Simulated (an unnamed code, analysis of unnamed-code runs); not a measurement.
# The substitutional impurity Se_Cl in Li2ZnCl4 (Fd-3m) at charge 0, part 2 of 2

One charge state (0) of a substitutional impurity in Li2ZnCl4 (Fd-3m), run in a cell of 56 host atoms with 1 Cl taken out and 1 Se put in.

unnamed code; plane-wave PAW DFT, PBEsol; relaxation and single points of a defect supercell.

So far: Set-up; Relaxing the atoms, PBEsol.

**3. Levels and charges at this geometry**

Level of this step: plane-wave PAW DFT, PBEsol; single point of a neutral defect supercell on the structure relaxed with PBEsol; PAW set soft_1 (unnamed code).

This run also reports how far each state near the gap is spread, and the spin density at the nuclei.

Contents of q0_M1.point/input.yaml:

```yaml
crystal:
  checkpoint: "../q0_M1.relax_smeared.run"
  host: checkpoint
basis:
  ecutwfc: 420
  xc_grid: 2
hamiltonian:
  xc: pbesol
  pseudopotentials: { kind: paw, paw: { folder: soft_1 }, xc_functional: pbe }
kpoints:
  mp_grid: { grid: [1, 1, 1] }
magnetization:
  spin_polarized: true
  initial_magnetization: 1
  spin_locking: { lock_magnetization: hard }
scf:
  occupations: { method: fermi_dirac, width: 0.01 }
  max_iter: 100
output:
  forces: true
  eigenvalues: true
  charged_corrections:
    epsilon: 3.24
    static_epsilon: 8.04
    defect_position: [0.378372, 0.621628, 0.621628]
  eigenstates: { localisation: true }
  populations: true
  efg: {}
  band_densities: [{ bands: [v1, v1] }, { bands: [c1, c1] }]
  write_density: true
  write_potential: true
  volumetric_format: npy
  elf: true
checkpoint:
  read: "../q0_M1.relax_smeared.run"
  write: "../q0_M1.point.run"
  compress: false
  write_wavefunctions: false
  write_every: 100000
```

Launch:

```console
dft run input.yaml --threads 4 --pin off --max-ram 7536MiB --backend cpu --events-out ev --progress --plain --runs-dir out
```

Numbers of over 12 decimals in the logs are rounded to 6 here.

Log:

```text
[...]
crystal.checkpoint: the structure is that of <dir>, a `relax` run, at its step 7: its result, under pbesol at a charge of 0 e; 56 atoms read, 0 with a starting moment; crystal.structure_sha256 for this input is
[...]
Crystal: 56 atoms, lattice volume = 1071.315 Å³
Basis set: ecut = 420 eV, 20863 PW (Γ), exchange–correlation on 144×144×144 points (8 copies of the dense FFT grid, shifted against one another)
Bands: 245, of which v1, the nominal top of the filled ones, is band 189 counted from 1 (188 counted from 0)
Symmetry: 1 space group operations
[...]
k-points: 1
[...]
Stability of the state it starts from, as read at its close in the collinear treatment: not read negative (Ritz values of 1 − χ₀K, real part plus size of imaginary part, from 1.0 to 1.6, by its mixing steps under no symmetry); [...]
Starting moments: Σ|m| = 1 μB on 56 of 56 sites; this step starts from the density that it was given
[...]
SCF iter   1: F=—  HF=-67886.876744 eV  |F-HF|=—  |Δ(HF+E_count)|=         —  Δρ=6.21e-7 (↑6.14e-7 ↓6.21e-7)  dr2=2.00e-8  dr2_m=2.40e-10  M=1.000 μB ∫|m|=1.084 μB  β_m=0.30  ethr=1.67e-11  ⟨swp⟩=5.0  Hψ=1205  notcnv=0
[...]
SCF iter   2: F=-67886.876744 eV  HF=-67886.876744 eV  |F-HF|=4.45e-9  |Δ(HF+E_count)|=   2.52e-9  Δρ=4.57e-7 (↑4.43e-7 ↓4.57e-7)  dr2=1.14e-8  dr2_m=1.65e-10  M=1.000 μB ∫|m|=1.084 μB  ethr=5.30e-12  ⟨swp⟩=7.0  Hψ=2408  notcnv=0
SCF 1 converged in 2 iterations: F = -67886.876744 eV  dr2 = 1.14e-8
[...]
SCF converged after 2 iterations
[...]
Magnetization: 1.0000 μB (189.0000 up, 188.0000 down)
Absolute magnetization: 1.0757 μB (∫|ρ↑−ρ↓|, with the PAW one-centre terms)
[...]
Per-site moments (μB) at R_I (Å): [(0.00227339, 1.009067), (5.558265829995947e-5, 1.018542), (-1.1492354784302359e-6, 1.036898), [... 53 left out ...]
Free energy (F): -67886.876744 eV
[...]
Internal energy: -67886.876744 eV  (E = F + TS)
E sigma→0 (E₀):  -67886.876744 eV
Entropy (-TS):   -0.000000 eV (-0.000 meV/atom)
Fermi energy:    3.800505 (↑ 4.935252, ↓ 3.800505) eV
[...]
--- Forces (eV/Å), atoms counted from 1 ---
  atom   1  Li     0.00140791    -0.00231049     0.00068969
  atom   2  Li     0.00121747    -0.00021951     0.00151698
  [... 3 atoms left out ...]
  atom   6  Li    -0.00315614    -0.00002276     0.00287575
  [... 5 atoms left out ...]
  atom  12  Li    -0.00173745    -0.00028395     0.00312840
  [... 9 atoms left out ...]
  atom  22  Zn     0.00273131    -0.00206810    -0.00053940
  [... 3 atoms left out ...]
  atom  26  Se    -0.00390533     0.00261256    -0.00050242
  [... 6 atoms left out ...]
  atom  33  Cl     0.00064046     0.00330397     0.00325967
  [... 7 atoms left out ...]
  atom  41  Cl     0.00452738     0.00307144     0.00100776
  [... 2 atoms left out ...]
  atom  44  Cl    -0.00124470    -0.00261137    -0.00147669
  [... 3 atoms left out ...]
  atom  48  Cl     0.00098559     0.00089220    -0.00206630
  [... 7 atoms left out ...]
  atom  56  Cl     0.00089732     0.00316970    -0.00117158
  max |Σ_I F_I| component: 5.60e-5 eV/Å
--- PAW observables at the nuclei: V_zz in 10²¹ V/m², potentials from the cell's mean, atoms counted from 1 ---
  atom   1  Li V_zz =    -0.063170   η = 0.7475   by run symmetry: allowed
            electrostatic potential = -165.950148 V   contact ρ = 92.888018 e/Å³   contact ρ_s (e/Å³): all electrons +0.003631, valence +0.003569
  [... 8 lines on atoms farther from the defect left out ...]
  atom   6  Li V_zz =    -0.081705   η = 0.5922   by run symmetry: allowed
[...]
atom  12  Li V_zz =    +0.038056   η = 0.9626   by run symmetry: allowed
[...]
atom  22  Zn V_zz =    -3.523761   η = 0.3996   by run symmetry: allowed
[...]
atom  26  Se V_zz =   +54.792842   η = 0.6736   by run symmetry: allowed
[...]
atom  33  Cl V_zz =   +12.221813   η = 0.0108   by run symmetry: allowed
[...]
atom  41  Cl V_zz =   +11.337772   η = 0.2733   by run symmetry: allowed
[...]
atom  44  Cl V_zz =   +11.388379   η = 0.2151   by run symmetry: allowed
[...]
atom  48  Cl V_zz =   +11.776767   η = 0.0744   by run symmetry: allowed
[...]
atom  56  Cl V_zz =   +11.773261   η = 0.0852   by run symmetry: allowed
[...]
--- Band table (eV) ---
[...]
--- Löwdin populations: 56 sites ---
  site symbol       q [e]    m [muB]
     0     Li      2.3585    -0.0005
     1     Li      2.3497     0.0000
  [... 3 atoms left out ...]
     5     Li      2.3598    -0.0015
  [... 5 atoms left out ...]
    11     Li      2.3529     0.0044
  [... 9 atoms left out ...]
    21     Zn     10.6435    -0.0016
  [... 3 atoms left out ...]
    25     Se     16.6026     0.8410
  [... 6 atoms left out ...]
    32     Cl      7.5896     0.0117
  [... 7 atoms left out ...]
    40     Cl      7.5732     0.0399
  [... 2 atoms left out ...]
    43     Cl      7.5787     0.0310
  [... 3 atoms left out ...]
    47     Cl      7.5859     0.0170
  [... 7 atoms left out ...]
    55     Cl      7.5937     0.0060
  spilling = 0.006522 (of n_electrons = 377.000000)
--- Band densities, each state counted as filled ---
  window                                       electrons  max residual (eV)  cut levels
  bands: [v1, v1]                    1.000000 + 1.000000             3.1e-5           0
  bands: [c1, c1]                    1.000000 + 1.000000             1.3e-5           0
```

Run time: 29 s. Hardware: 4 threads of Arm Neoverse N1, shared host; peak memory 1.7 GiB; 1.8 min of CPU time.

States next to the filling edge at the first k-point, on the run's own zero (eigenstates.tsv). The participation number counts the atoms that a state is spread over, of 56; bands count from 0.

| spin | band | energy (eV) | occupation | participation | largest share on | share |
| --- | --- | --- | --- | --- | --- | --- |
| down | 182 | 2.045 | 1.00 | 11.0 | Cl42 | 0.15 |
| down | 183 | 2.146 | 1.00 | 34.3 | Cl49 | 0.04 |
| down | 184 | 2.199 | 1.00 | 31.6 | Cl50 | 0.06 |
| down | 185 | 2.210 | 1.00 | 30.4 | Cl38 | 0.06 |
| down | 186 | 2.809 | 1.00 | 5.4 | Se26 | 0.38 |
| down | 187 | 3.643 | 1.00 | 2.2 | Se26 | 0.66 |
| down | 188 | 3.958 | 0.00 | 2.1 | Se26 | 0.69 |
| down | 189 | 6.464 | 0.00 | 26.0 | Zn19 | 0.08 |
| down | 190 | 6.609 | 0.00 | 24.9 | Zn24 | 0.09 |
| down | 191 | 8.164 | 0.00 | 8.8 | Zn18 | 0.26 |
| down | 192 | 8.191 | 0.00 | 9.0 | Zn17 | 0.28 |
| up | 183 | 2.126 | 1.00 | 33.3 | Se26 | 0.05 |
| up | 184 | 2.185 | 1.00 | 29.5 | Cl50 | 0.07 |
| up | 185 | 2.206 | 1.00 | 30.2 | Cl38 | 0.06 |
| up | 186 | 2.658 | 1.00 | 6.4 | Se26 | 0.34 |
| up | 187 | 2.931 | 1.00 | 2.8 | Se26 | 0.59 |
| up | 188 | 3.410 | 1.00 | 2.3 | Se26 | 0.65 |
| up | 189 | 6.460 | 0.00 | 27.0 | Zn19 | 0.08 |
| up | 190 | 6.599 | 0.00 | 25.8 | Zn24 | 0.09 |
| up | 191 | 8.158 | 0.00 | 8.7 | Zn18 | 0.27 |
| up | 192 | 8.189 | 0.00 | 9.5 | Zn17 | 0.26 |
| up | 193 | 8.199 | 0.00 | 8.1 | Zn20 | 0.29 |

Under PBEsol at the zone centre alone, the highest filled state is spin down, spread over 2 of 56 atoms, and the lowest empty one, 0.31 eV above it, is spin down, spread over 2 of 56 atoms.

Löwdin populations of the atoms near the centre, and their excess over far atoms of the same element, which can also hold differences between inequivalent host sites (the log counts sites from 0):

| atom | distance from the centre (Å) | electrons | excess |
| --- | --- | --- | --- |
| Se26 | 0.10 | 16.603 | - |
| Zn22 | 2.32 | 10.644 | 0.037 |
| Li1 | 2.64 | 2.359 | 0.009 |
| Li6 | 2.64 | 2.360 | 0.010 |
| Li12 | 2.74 | 2.353 | 0.003 |
| Cl44 | 3.52 | 7.579 | -0.018 |
| Cl33 | 3.52 | 7.590 | -0.007 |
| Cl41 | 3.53 | 7.573 | -0.023 |

The largest moments in the atoms' spheres: Se26 0.39, Cl41 0.03, Cl44 0.03, Cl46 0.02, Cl48 0.01, Cl33 0.01 μB.

Isotropic hyperfine couplings from the contact spin densities (Fermi contact term with core polarisation, no dipolar part), the largest:

| atom | isotope | distance from the centre (Å) | contact spin density (e/Å³) | A (MHz) |
| --- | --- | --- | --- | --- |
| Se26 | 77Se | 0.10 | -0.461 | -58.5 |
| Zn22 | 67Zn | 2.32 | -0.628 | -26.1 |
| Cl41 | 35Cl | 3.53 | 0.153 | 9.9 |
| Cl44 | 35Cl | 3.52 | 0.126 | 8.2 |
| Cl46 | 35Cl | 3.62 | 0.0671 | 4.4 |
| Cl48 | 35Cl | 3.57 | 0.0615 | 4.0 |
| Li12 | 7Li | 2.74 | 0.0150 | 3.8 |
| Cl33 | 35Cl | 3.52 | 0.0591 | 3.8 |
| Cl56 | 35Cl | 3.56 | 0.0263 | 1.7 |
| Cl34 | 35Cl | 3.77 | 0.0250 | 1.6 |

Spin density in the ac plane at fractional y = 0.622, through the centre, with atoms of Li and Se and Cl within 0.45 Å of it.

Ten even steps from '_' (-0.02 e/Å³) to '@' (0.19 e/Å³), each cell a mean:
```
____....____________________________......________________
____....____________________________........______________
______________________________..............______________
______......__________________............________________
______....______________....____........__________________
______________________..........____..____________________
____________......____::--::::....________________________
__________....::::::..--##**--::....______________________
________......--****__..@@@@++::....__..__________________
________....::==%%@@..__++##==::....__..__________________
__________....--++##--..::--::......______________________
____________....::--::____........________________________
______....____........____________________________________
______........____..____________......____________________
__............__________________......____________________
..............______________________......________________
..........__________________________......________________
__........________________________________________________
__________________________________________________________
______________________________________________________..__
______________________________________________....__......
______________________________________________....____..__
__________________________________________________________
__________________________________________________________
```
Columns run along a (10.2 Å), rows up along c (10.2 Å). Atoms in or near the plane, at fractional coordinates: Li at (0.38, 0.36), Li at (0.87, 0.88), Li at (0.12, 0.12), Li at (0.65, 0.62), Se at (0.37, 0.62), Cl at (0.88, 0.12), Cl at (0.37, 0.12), Cl at (0.88, 0.63), Cl at (0.13, 0.37), Cl at (0.63, 0.87), Cl at (0.12, 0.88), Cl at (0.63, 0.38).

Valence density in the ac plane at fractional y = 0.622, through the centre, with atoms of Li and Se and Cl within 0.45 Å of it. It is the smooth field of the valence electrons, not physical close to the nuclei.

Ten steps, logarithmic in the rise over the least value, from '0' (0 e/Å³) to '9' (24 e/Å³), each cell a mean:
```
01233210000000011221100000000
13444310000000013343210013200
23434420000000023434320047510
13444320000000023434320035410
02233210000000012343210001000
00111100000000001221100001100
00000001122211000000000123221
00000001235532100022001244432
10000001259962100266201343442
10000001259962100266201344432
00000000135532100011001233321
00000000112211000010000011111
01222110001100001222100000000
12344321001210013444310000000
13433431005640124434320000000
12444431015640023444310000000
01333310001210012333210000000
00122100000100001111100000000
00000000112221000000000122210
00132001234432100000001234431
10366201343343100000001343442
10255101244443100000001344442
00011000133332100000001234321
00111000011111000000000112110
```
Columns run along a (10.2 Å), rows up along c (10.2 Å). Atoms in or near the plane, at fractional coordinates: Li at (0.38, 0.36), Li at (0.87, 0.88), Li at (0.12, 0.12), Li at (0.65, 0.62), Se at (0.37, 0.62), Cl at (0.88, 0.12), Cl at (0.37, 0.12), Cl at (0.88, 0.63), Cl at (0.13, 0.37), Cl at (0.63, 0.87), Cl at (0.12, 0.88), Cl at (0.63, 0.38).

ELF in the ac plane at fractional y = 0.622, through the centre, with atoms of Li and Se and Cl within 0.45 Å of it. It is the smooth field of the valence electrons, not physical close to the nuclei.

Ten even steps from '_' (0.07 × 1e-1) to '@' (9.79 × 1e-1), each cell a mean:
```
--##%%%%%%%%++..__..::::......::++######**::____......____
##%%%%##%%%%##--____________::++%%%%%%%%%%##::__..--::__::
%%%%**--++%%##==..__________==##%%**==##%%%%==__**@@##..--
%%%%%%**##%%##--____________==##%%**==##%%%%==__--##++__::
==##%%%%%%##==..........____::**%%%%%%%%%%**::__________..
__--++**++--....::==++++--..__::**%%%%##++::__..==++++--__
..____....__..::++##%%####++::__..::--::____::**%%%%%%%%++
--__________::++############**::____....__..**%%%%##%%%%##
++..________--**##**::::++####--__::%%%%..::##%%##--++%%%%
==..________::++##**::::**####--__::%%%%....##@@%%++**%%##
..__________..==##%%####%%##++..__________..++##%%%%%%##++
....::----::__..++%%%%%%%%**::__::======::__..--****++--..
..--**######==....==++++==::__--**%%%%%%##--____........__
--##%%%%%%%%%%==..____..____::##%%%%##%%%%**::__________..
++%%##====%%%%##..__**%%==__==%%%%**--**%%##==__________..
**%%%%**++%%%%**..__##@@==__==%%%%##++##%%**--__________..
--##%%%%%%%%##==______..____::**%%%%%%%%##==..____________
__==##%%%%**--____::====--..__::++****++--......::==--::__
..__..::::..__..==##%%%%%%**::____..::..__..::==##%%%%##==
==____::::____==%%%%%%%%%%%%++..__________..++##%%##%%%%%%
++__--@@@@....**%%%%====##%%**::__________--**%%##--++%%%%
++__::##**__..**%%%%**++##%%++::__________--##%%##++**%%%%
::____________--##%%%%%%%%**--..__________..++%%%%%%%%%%**
__::++**++==..__::**##**++::......::--::..__..++##%%##++::
```
Columns run along a (10.2 Å), rows up along c (10.2 Å). Atoms in or near the plane, at fractional coordinates: Li at (0.38, 0.36), Li at (0.87, 0.88), Li at (0.12, 0.12), Li at (0.65, 0.62), Se at (0.37, 0.62), Cl at (0.88, 0.12), Cl at (0.37, 0.12), Cl at (0.88, 0.63), Cl at (0.13, 0.37), Cl at (0.63, 0.87), Cl at (0.12, 0.88), Cl at (0.63, 0.38).

From the caveats of place-levels on the PBEsol run of this state at the zone centre alone, each cut to its opening words:

- charge 0 (1 μB): its only k-point is the zone centre, where a defect's energies can be off by tenths of an eV or more

**4. Outcome**

| Item | Value |
| --- | --- |
| charge | 0 |
| total moment | 1.00 μB, locked in the input |
| energy gained in the first finished relaxation of this state as set up | 0.41 eV, from the randomly displaced start |
| largest displacement from the ideal sites | 0.26 Å |
| neighbours of Se26 | Zn 2.34, Li 2.58, Li 2.62, Li 2.81, Cl 3.46, Cl 3.46 Å |
| move of Se26 off its site | 0.10 Å |
| highest filled state at the first k-point | spin down, spread over 2 of 56 atoms |
| lowest empty state at the first k-point | 0.31 eV above it, spin down, spread over 2 of 56 atoms |
| largest contact hyperfine coupling | -59 MHz (77Se, Se26) |

In words: At charge 0 the cell relaxes by 0.41 eV from its start (a figure that depends in part on that start) in its first finished relaxation; after the last one (PBEsol) atoms stand up to 0.26 Å from the ideal sites; at the first k-point the highest filled state is spread over 2 of 56 atoms and the lowest empty one lies 0.31 eV above it. place-levels (PBEsol) holds charge 0 at 1 μB, and puts (0/−1) at 2.10 eV above the valence top, with a gap of 4.19 eV. The energy fell by 0.413 eV from the randomly displaced start; against the sites as typed, Li12 ends farthest off, by 0.26 Å, once the mean shift is taken out. Limits: sampling at the zone centre alone can move energies of charged and open-shell states by tenths of an eV or more in cells of this size; PBEsol makes the gap too small and tends to spread out bound carriers.

[Logs are printed without paths, hosts, clocks, repeated set-up lines and the standing remarks that a program may print on its own settings, such as how far it seeks lower states.]

[Hosts, paths, dates, database ids (printed as entryN), source tags and the programs' standing remarks are cut or masked in the printed files.]

[A defect's name tells the site on which it was built; relaxed atoms can leave that site.]

[For some hosts the program warned that the k-mesh of the response run may be too coarse for force constants and the static dielectric constant; such warnings are not shown here.]
